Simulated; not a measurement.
## SnO (model structure): what the settings do to the optical spectrum

Aim: to see which settings the spectrum of SnO (model structure) depends on, and what each costs. The structure is a model built here, which may or may not match a known phase.

Program: an electronic-structure code. Level of theory: DFT, PBE, plane-wave PAW, default files, scalar-relativistic, independent-particle optical response without local fields. Results are calculated unless marked as measured.

Report form: the programs' logs are mostly left out.

### 1. Set-up

The cell holds 4 atoms: 2 Sn and 2 O. Cell: a = 3.711 Å, b = 3.413 Å, c = 28.809 Å, α = 90.0°, β = 90.0°, γ = 90.0°. All S replaced by O in a single layer of SnS. Vacuum lies along c. The height across the vacuum is the one that the program set for its solve, not the one typed.

### 2. Relaxation

The structure was built or cut out here, so it is relaxed before any spectrum is computed.

This step: DFT, PBE, plane-wave PAW, default files, scalar-relativistic, relaxation.

Contents of input.yaml:

```yaml
crystal:
  lattice:
    - [3.71054344, 0.0, 0.0]
    - [0.0, 3.41346025, 0.0]
    - [0.0, 0.0, 18.92544]
  atoms:
    - { symbol: Sn, position: [0.0, 0.0, 0.56617041] }
    - { symbol: Sn, position: [0.5, 0.5, 0.43382959] }
    - { symbol: O, position: [0.0991, 0.0, 0.4489282] }
    - { symbol: O, position: [0.5991, 0.5, 0.5510718] }
  periodic: [true, true, false]
kpoints:
  mp_grid: { grid: [7, 8, 1] }
scf:
  occupations: { method: fermi_dirac, width: 0.05 }
hamiltonian:
  xc: pbe
  pseudopotentials: { kind: paw }
output:
  forces: true
  stress: true
relax:
  f_tol: 0.02
  max_steps: 50
  cell: {}
```

On the command line:

```sh
dft run input.yaml --threads 4 --pin off --max-ram 8192MiB --backend cpu --events-out ev --progress --plain --runs-dir out
```

Elapsed: 2.2 min, on 4 threads of Arm Neoverse V1, shared host; peak memory 0.75 GiB; 8.5 min of CPU time.

With the open boundary the program solves in a cell lengthened to 28.8 Å along the normal; volumes below are of that cell.

Relaxation path (22 of 31):

```csv
step,energy less that of the first step (eV),largest force component (eV/Å),volume (Å³)
1,0.0000,1.2474,364.89
2,-0.3049,0.9468,366.94
4,-0.4516,0.2026,361.86
5,-0.4846,0.0871,374.28
7,-0.4979,0.0562,389.51
8,-0.4980,0.0092,390.43
10,-0.5277,0.0046,398.95
11,-0.5245,0.0626,414.24
12,-0.5243,0.0052,415.72
14,-0.5491,0.0083,423.25
15,-0.5449,0.0452,438.93
17,-0.5433,0.0363,441.98
18,-0.5429,0.0085,442.60
20,-0.5670,0.0054,449.38
21,-0.5633,0.0727,465.59
22,-0.5634,0.0145,468.20
24,-0.5602,0.0088,474.27
25,-0.5591,0.0105,475.98
27,-0.5575,0.0135,478.80
28*,-0.5891,0.0116,478.80
30,-0.5906,0.0023,486.47
31*,-0.5943,0.0017,486.47
```

Relaxation steps marked * repeat the geometry before them on a plane-wave basis chosen anew for their cell, so energy and pressure can jump there. Other such steps can lie between the rows shown.

The run keeps the 4 symmetry operations that it works with, so distortions that break them were not tested.

```csv
cell as run,before,after,change
a (Å),3.711,5.015,+35.2 %
b (Å),3.413,3.367,-1.4 %
```

The atoms that moved most (Å, along periodic axes as changes of fractional coordinates times the final cell, across vacuum about the mean position):

```csv
atom,dx,dy,dz,length
O3,0.615,0.000,0.904,1.093
O4,0.615,0.000,-0.904,1.093
Sn2,-0.615,0.000,0.084,0.621
Sn1,-0.615,0.000,-0.084,0.621
```

The relaxed structure:

```xyz
4
Lattice="5.0152 0.0000 0.0000 0.0000 3.3670 0.0000 0.0000 0.0000 28.8092" Properties=species:S:1:pos:R:3
Sn   -0.6152    0.0000   10.6308
Sn    1.8924    1.6835    8.2946
O     1.1122    0.0000    9.3998
O     3.6198    1.6835    9.5256
```

The relaxation ends with a largest force component of 0.0017 eV/Å.

### 3. Spectrum

The spectrum is a sum over vertical transitions between filled and empty bands at the fixed density, so many empty bands are needed.

This step: DFT, PBE, plane-wave PAW, default files, scalar-relativistic, independent-particle optical response without local fields.

Contents of input.yaml:

```yaml
crystal:
  lattice:
    - [5.0151850966, 0.0, 0.0]
    - [0.0, 3.3669835417, 0.0]
    - [0.0, 0.0, 17.34]
  atoms:
    - { symbol: Sn, position: [-0.1226759027, 0.0, 0.5673655203] }
    - { symbol: Sn, position: [0.3773240973, 0.5, 0.4326344797] }
    - { symbol: O, position: [0.2217759027, 0.0, 0.4963726039] }
    - { symbol: O, position: [0.7217759027, 0.5, 0.5036273961] }
kpoints:
  mp_grid: { grid: [6, 8, 1] }
scf:
  occupations: { method: fixed }
hamiltonian:
  xc: pbe
  pseudopotentials: { kind: paw }
output:
  optics:
    e_range: [0, 12]
    de: 0.05
    sigma: 0.05
    nscf_kmesh: { grid: [10, 14, 1] }
    bands: { spectra_wanted_up_to: 12 }
```

The job ended after 74 s (4 threads; peak memory 1.4 GiB; 4.8 min of CPU time).

Read-outs, printed or worked out from the files:

```
static polarisability along x                         : 1.802 Å
onset (0.5 % absorbance, or the direct gap if higher) : 2.986 eV
strongest absorbance peak                             : 6.612 eV
peak absorbance                                       : 11.45 %
least direct gap on the mesh                          : 2.819 eV
bands summed                                          : 60
spectra valid up to                                   : 16.25 eV
program's estimate of the k-sum error in Im epsilon   : 0.07 %
electrons in the f-sum                                : 15.20
```

The absorbance of the free sheet has structure finer than the step of the table below, so its rows give means over 0.5 eV, whole bins alone (the curve runs from 0 to 12 eV). Peaks (eV: height): E ∥ x 4.35: 10.3, 4.90: 6.73, 6.60: 11.4, 8.75: 7.58, 10.70: 7.13; E ∥ y 3.55: 17.6, 5.70: 10.3, 6.60: 9.47, 8.20: 7.06, 9.35: 8.57, 10.35: 6.13.

Table of absorbance of the free sheet by photon energy; means over each step:

```csv
photon energy (eV),E ∥ x (%),E ∥ y (%)
2.5,0,0
3.0,1.46,5.25
3.5,7.02,13.8
4.0,6.89,7.83
4.5,7.26,4.72
5.0,6.35,3.94
5.5,6.18,7.80
6.0,4.34,6.33
6.5,7.13,7.84
7.0,8.10,8.59
7.5,4.30,6.04
8.0,2.45,5.16
8.5,4.45,4.80
9.0,5.86,6.81
9.5,4.39,7.53
10.0,4.97,4.67
10.5,5.96,4.89
11.0,5.73,4.18
11.5,5.28,4.13
```

### 4. Line width, 0.3 eV

Only the lines' width or shape changes, not the transitions.

Changes to input.yaml since step 3:

```diff
@@ -21,3 +21,3 @@
     de: 0.05
-    sigma: 0.05
+    sigma: 0.3
     nscf_kmesh: { grid: [10, 14, 1] }
```

Wall time 76 s (4 threads); peak memory 1.4 GiB.

This step gave:

```
static polarisability along x                         : 1.806 Å
onset (0.5 % absorbance, or the direct gap if higher) : 2.819 eV
strongest absorbance peak                             : 6.795 eV
peak absorbance                                       : 8.795 %
bands summed                                          : 64
spectra valid up to                                   : 16.50 eV
program's estimate of the k-sum error in Im epsilon   : 0.05 %
electrons in the f-sum                                : 15.71
```

The absorbance of the free sheet, E ∥ x has structure finer than the step of the table below, so its rows give means over 0.25 eV, whole bins alone (the curve runs from 0 to 12 eV). Peaks (eV: height): base run 4.350: 10.3, 4.900: 6.73, 6.600: 11.4, 8.750: 7.58, 10.700: 7.13; line width, 0.3 eV 4.300: 7.74, 6.800: 8.79, 8.850: 6.14, 10.750: 6.08.

The runs together, line E ∥ x. Absorbance of the free sheet, E ∥ x against photon energy; means over each step:

```csv
photon energy (eV),base run (%),"line width, 0.3 eV (%)"
2.25,0,6.8e-4
2.50,0,0.0271
2.75,2.3e-5,0.360
3.00,1.20,1.88
3.25,5.22,4.61
3.50,7.21,6.47
3.75,6.59,6.80
4.00,6.66,7.10
4.25,8.74,7.65
4.50,6.61,7.16
4.75,6.18,6.42
5.00,6.33,6.32
5.25,6.43,6.28
5.50,6.03,6.03
5.75,5.55,5.40
6.00,4.36,4.64
6.25,3.85,4.90
6.50,7.25,6.99
6.75,9.46,8.62
7.00,8.54,8.06
7.25,6.06,6.34
7.50,4.43,4.47
7.75,2.40,3.04
8.00,2.45,2.63
8.25,2.82,3.09
8.50,3.80,4.44
8.75,7.17,5.88
9.00,5.93,5.77
9.25,4.49,4.89
9.50,4.42,4.48
9.75,4.32,4.57
10.00,5.08,4.99
10.25,5.58,5.46
10.50,5.61,5.85
10.75,6.56,6.05
11.00,5.60,5.77
11.25,5.43,5.47
11.50,5.29,5.33
11.75,5.22,5.36
```

The static polarisability hardly moves (1.802 to 1.806 Å), the least direct gap stays at 2.82 eV, the onset goes from 2.99 to 2.82 eV and the strongest peak goes from 6.61 to 6.79 eV, at about the same cost.

### 5. Scissors of 0.8 eV

The gap is opened by hand; the transitions move up and the static response falls.

Changes to input.yaml since step 4:

```diff
@@ -21,3 +21,4 @@
     de: 0.05
-    sigma: 0.3
+    sigma: 0.05
+    scissors: 0.8
     nscf_kmesh: { grid: [10, 14, 1] }
```

The job ended after 68 s (4 threads; peak memory 1.4 GiB).

Numbers from this step:

```
static polarisability along x                         : 1.570 Å
onset (0.5 % absorbance, or the direct gap if higher) : 3.778 eV
strongest absorbance peak                             : 7.411 eV
peak absorbance                                       : 12.64 %
least direct gap on the mesh                          : 3.619 eV
bands summed                                          : 56
spectra valid up to                                   : 16.17 eV
program's estimate of the k-sum error in Im epsilon   : 0.07 %
electrons in the f-sum                                : 14.66
```

The absorbance of the free sheet, E ∥ x has structure finer than the step of the table below, so its rows give means over 0.25 eV, whole bins alone (the curve runs from 0 to 12 eV). Peaks (eV: height): base run 4.350: 10.3, 4.900: 6.73, 6.600: 11.4, 8.750: 7.58, 10.700: 7.13; scissors of 0.8 eV 4.150: 9.46, 5.150: 12.0, 5.700: 7.74, 7.400: 12.6, 9.550: 8.21, 11.500: 7.62.

The runs together, line E ∥ x. Absorbance of the free sheet, E ∥ x against photon energy; means over each step:

```csv
photon energy (eV),base run (%),scissors of 0.8 eV (%)
2.75,2.3e-5,0
3.00,1.20,0
3.25,5.22,0
3.50,7.21,0
3.75,6.59,0.793
4.00,6.66,5.24
4.25,8.74,8.91
4.50,6.61,7.97
4.75,6.18,7.83
5.00,6.33,9.53
5.25,6.43,8.69
5.50,6.03,6.91
5.75,5.55,7.34
6.00,4.36,7.35
6.25,3.85,6.88
6.50,7.25,6.65
6.75,9.46,5.06
7.00,8.54,4.34
7.25,6.06,6.46
7.50,4.43,10.9
7.75,2.40,9.75
8.00,2.45,7.15
8.25,2.82,5.29
8.50,3.80,2.96
8.75,7.17,2.55
9.00,5.93,3.03
9.25,4.49,3.60
9.50,4.42,7.48
9.75,4.32,6.81
10.00,5.08,4.99
10.25,5.58,4.76
10.50,5.61,4.64
10.75,6.56,5.28
11.00,5.60,5.90
11.25,5.43,5.94
11.50,5.29,7.04
11.75,5.22,6.10
```

The static polarisability goes from 1.80 to 1.57 Å, the least direct gap goes from 2.82 to 3.62 eV, the onset goes from 2.99 to 3.78 eV and the strongest peak goes from 6.61 to 7.41 eV, at about the same cost.

### 6. Another setting tried

In this try the input is made faulty on purpose, to show what that does.

Changes to input.yaml since step 5:

```diff
@@ -14,2 +14,4 @@
   occupations: { method: fixed }
+  n_extra_bands: 1
+  max_iter: 60
 hamiltonian:
@@ -22,4 +24,3 @@
     sigma: 0.05
-    scissors: 0.8
     nscf_kmesh: { grid: [10, 14, 1] }
-    bands: { spectra_wanted_up_to: 12 }
+    bands: scf
```

It took 53 s on 4 threads; peak memory 0.92 GiB; 3.5 min of CPU time.

The run finished. A setting was moved off its sound value on purpose, so it serves as a test and not as the result.

The fault put into the input: too few empty bands for the window (output.optics.bands = "scf" and scf.n_extra_bands = 1).

The base run's input doesn't have this fault.

The static polarisability goes from 1.80 to 0.599 Å and the least direct gap stays at 2.82 eV, in 72 % of the base run's time.

The runs together, line E ∥ x. The absorbance of the free sheet, E ∥ x by photon energy; read off at these points:

```csv
photon energy (eV),sound run (%),this run (%)
0.000,0,0
0.250,0,-1.8e-14
0.450,0,2.8e-14
0.500,0,-1.1e-14
0.750,0,-4.5e-15
1.000,0,-2.7e-14
1.250,0,1.5e-15
1.500,0,2.2e-15
1.750,0,5.7e-16
2.000,0,-7.5e-16
2.250,0,9.7e-15
2.500,0,3.8e-14
2.750,0,-
3.000,0.672,-
3.250,4.76,-
3.350,7.79,-
3.500,7.25,-
3.750,6.55,-
4.000,6.63,-
4.250,8.94,-
4.350,10.3,-
4.500,6.14,-
4.750,5.87,-
5.000,6.07,-
5.250,6.60,-
5.500,5.98,-
5.750,5.67,-
6.000,4.82,-
6.250,4.23,-
6.500,6.65,-
6.600,11.4,-
6.750,8.69,-
7.000,8.75,-
7.250,6.13,-
7.500,4.54,-
7.750,2.28,-
8.000,2.39,-
8.250,2.82,-
8.500,3.25,-
8.750,7.58,-
9.000,5.98,-
9.250,4.40,-
9.500,4.40,-
9.750,4.08,-
10.000,4.86,-
10.250,5.47,-
10.500,5.27,-
10.700,7.13,-
10.750,6.72,-
11.000,5.37,-
11.250,5.43,-
11.500,5.42,-
11.750,5.17,-
12.000,5.54,-
```

### 7. Spin-orbit coupling

Does spin-orbit coupling matter here? It needs spinor wave functions, so it costs several times more.

This step: DFT, PBE, plane-wave PAW, default files, with spin-orbit coupling, independent-particle optical response without local fields.

input.yaml, the sections that differ from step 6:

```yaml
scf:
  occupations: { method: fixed }
hamiltonian:
  xc: pbe
  pseudopotentials: { kind: paw_fr }
magnetization:
  noncollinear: true
  spin_orbit: true
output:
  optics:
    e_range: [0, 12]
    de: 0.05
    sigma: 0.05
    nscf_kmesh: { grid: [10, 14, 1] }
    bands: { spectra_wanted_up_to: 12 }
# crystal, kpoints: as in step 6
```

Wall time 10 min (4 threads); peak memory 3.9 GiB.

This step gave:

- static polarisability along x: 1.811 Å
- onset (0.5 % absorbance, or the direct gap if higher): 2.877 eV
- strongest absorbance peak: 6.657 eV
- peak absorbance: 11.09 %
- least direct gap on the mesh: 2.702 eV
- bands summed: 118
- spectra valid up to: 16.10 eV
- program's estimate of the k-sum error in Im epsilon: 0.18 %
- electrons in the f-sum: 15.05

The absorbance of the free sheet, E ∥ x has structure finer than the step of the table below, so its rows give means over 0.25 eV, whole bins alone (the curve runs from 0 to 12 eV). Peaks (eV: height): base run 4.350: 10.3, 4.900: 6.73, 6.600: 11.4, 8.750: 7.58, 10.700: 7.13; spin-orbit coupling 4.300: 10.3, 4.900: 6.80, 6.650: 11.1, 8.650: 7.38, 10.750: 6.77.

The runs together, line E ∥ x. Table of absorbance of the free sheet, E ∥ x by photon energy; means over each step:

```csv
photon energy (eV),base run (%),spin-orbit coupling (%)
2.50,0,1.1e-4
2.75,2.3e-5,0.116
3.00,1.20,1.54
3.25,5.22,5.33
3.50,7.21,7.00
3.75,6.59,6.73
4.00,6.66,6.57
4.25,8.74,9.01
4.50,6.61,6.41
4.75,6.18,5.63
5.00,6.33,6.51
5.25,6.43,6.39
5.50,6.03,6.15
5.75,5.55,5.53
6.00,4.36,4.39
6.25,3.85,4.03
6.50,7.25,7.13
6.75,9.46,9.57
7.00,8.54,8.31
7.25,6.06,5.85
7.50,4.43,4.52
7.75,2.40,2.46
8.00,2.45,2.51
8.25,2.82,2.82
8.50,3.80,4.09
8.75,7.17,7.02
9.00,5.93,5.71
9.25,4.49,4.58
9.50,4.42,4.43
9.75,4.32,4.30
10.00,5.08,5.02
10.25,5.58,5.51
10.50,5.61,5.68
10.75,6.56,6.39
11.00,5.60,5.57
11.25,5.43,5.38
11.50,5.29,5.35
11.75,5.22,5.19
```

The static polarisability goes from 1.80 to 1.81 Å, the least direct gap goes from 2.82 to 2.70 eV, the onset goes from 2.99 to 2.88 eV and the strongest peak goes from 6.61 to 6.66 eV, at 8.2 times the base run's time.

### 8. Uniaxial strain, x +2.0 %

Deforming the cell changes overlaps and with them gaps and oscillator strengths.

This step: DFT, PBE, plane-wave PAW, default files, scalar-relativistic, independent-particle optical response without local fields.

input.yaml, the sections that differ from step 7:

```yaml
crystal:
  lattice:
    - [5.1154887985, 0.0, 0.0]
    - [0.0, 3.3669835417, 0.0]
    - [0.0, 0.0, 17.34]
  atoms:
    - { symbol: Sn, position: [-0.1226759027, 0.0, 0.5673655203] }
    - { symbol: Sn, position: [0.3773240973, 0.5, 0.4326344797] }
    - { symbol: O, position: [0.2217759027, 0.0, 0.4963726039] }
    - { symbol: O, position: [0.7217759027, 0.5, 0.5036273961] }
kpoints:
  mp_grid: { grid: [5, 8, 1] }
hamiltonian:
  xc: pbe
  pseudopotentials: { kind: paw }
# scf, output: as in step 7
# magnetization: removed
```

Wall time 76 s (4 threads); peak memory 1.4 GiB; 5 min of CPU time.

This step gave:

* static polarisability along x: 1.803 Å
* onset (0.5 % absorbance, or the direct gap if higher): 2.969 eV
* strongest absorbance peak: 6.528 eV
* peak absorbance: 11.06 %
* least direct gap on the mesh: 2.806 eV
* bands summed: 60
* spectra valid up to: 16.05 eV
* program's estimate of the k-sum error in Im epsilon: 0.07 %
* electrons in the f-sum: 15.09

The atoms keep their fractional positions in the strained cell; they aren't relaxed.

The absorbance of the free sheet, E ∥ x has structure finer than the step of the table below, so its rows give means over 0.5 eV, whole bins alone (the curve runs from 0 to 12 eV). Peaks (eV: height): base run 4.35: 10.3, 4.90: 6.73, 6.60: 11.4, 8.75: 7.58, 10.70: 7.13; uniaxial strain, x +2.0 % 4.30: 10.4, 6.55: 11.0, 8.65: 7.64, 10.60: 6.78.

The runs together, line E ∥ x. The absorbance of the free sheet, E ∥ x by photon energy; means over each step:

```csv
photon energy (eV),base run (%),"uniaxial strain, x +2.0 % (%)"
2.5,0,0
3.0,1.46,1.69
3.5,7.02,6.99
4.0,6.89,7.05
4.5,7.26,7.29
5.0,6.35,6.19
5.5,6.18,5.76
6.0,4.34,4.25
6.5,7.13,7.94
7.0,8.10,7.91
7.5,4.30,3.55
8.0,2.45,2.50
8.5,4.45,4.90
9.0,5.86,5.53
9.5,4.39,4.35
10.0,4.97,5.39
10.5,5.96,6.01
11.0,5.73,5.34
11.5,5.28,5.24
```

The static polarisability stays at 1.80 Å, the least direct gap goes from 2.82 to 2.81 eV, the onset goes from 2.99 to 2.97 eV and the strongest peak goes from 6.61 to 6.53 eV, at about the same cost.

### 9. Runs side by side

Missteps, static runs and runs along another axis are left out of this table.

Times are for 4 threads of Arm Neoverse V1, shared host. The series side by side:

```csv
no.,run,static polarisability along x (Å),least direct gap on the mesh (eV),"onset (0.5 % absorbance, or the direct gap if higher) (eV)",strongest absorbance peak (eV),time,memory (GiB)
1,spectrum,1.802,2.819,2.986,6.612,74 s,1.4
2,"line width, 0.3 eV",1.806,2.819,2.819,6.795,76 s,1.4
3,scissors of 0.8 eV,1.570,3.619,3.778,7.411,68 s,1.4
4,spin-orbit coupling,1.811,2.702,2.877,6.657,10 min,3.9
5,"uniaxial strain, x +2.0 %",1.803,2.806,2.969,6.528,76 s,1.4
```

### 10. Outcome

```
static polarisability along x                         : 1.80 Å
onset (0.5 % absorbance, or the direct gap if higher) : 2.99 eV
strongest absorbance peak                             : 6.61 eV
peak absorbance                                       : 11.4 %
```

What this shows: The static polarisability, missteps apart, moves most in “scissors of 0.8 eV” (-13 %). It changes by under 1 % in “spin-orbit coupling”, “line width, 0.3 eV” and “uniaxial strain, x +2.0 %”. In the base run the highest peak of the absorbance is 11.4 % of normally incident light, at 6.61 eV (E ∥ x, up to 12 eV). Across the runs of step 9 the static polarisability along x runs from 1.57 Å (scissors of 0.8 eV) to 1.81 Å (spin-orbit coupling), while the wall time spans a factor of 8.9. Excitons and phonon-assisted transitions are missing, and so are local fields; PBE gaps are as a rule too small, which pulls the onset down and the polarisability up. In the base run ε includes the program's bounded estimate of what the bands above those summed add. Spin-orbit coupling is left out of the base run although heavy atoms are present. In the base run the cell is 17.3 Å high, and the in-plane polarisability is (ε − 1) times that height over 4π; a run in another cell uses its own height.

[Logs are printed without paths, hosts, clocks, repeated set-up lines and the standing remarks that a program may print on its own settings, such as how far it seeks lower states.]

[Hosts, paths, dates, database ids (printed as entryN), source tags and the programs' standing remarks are cut or masked in the printed files.]
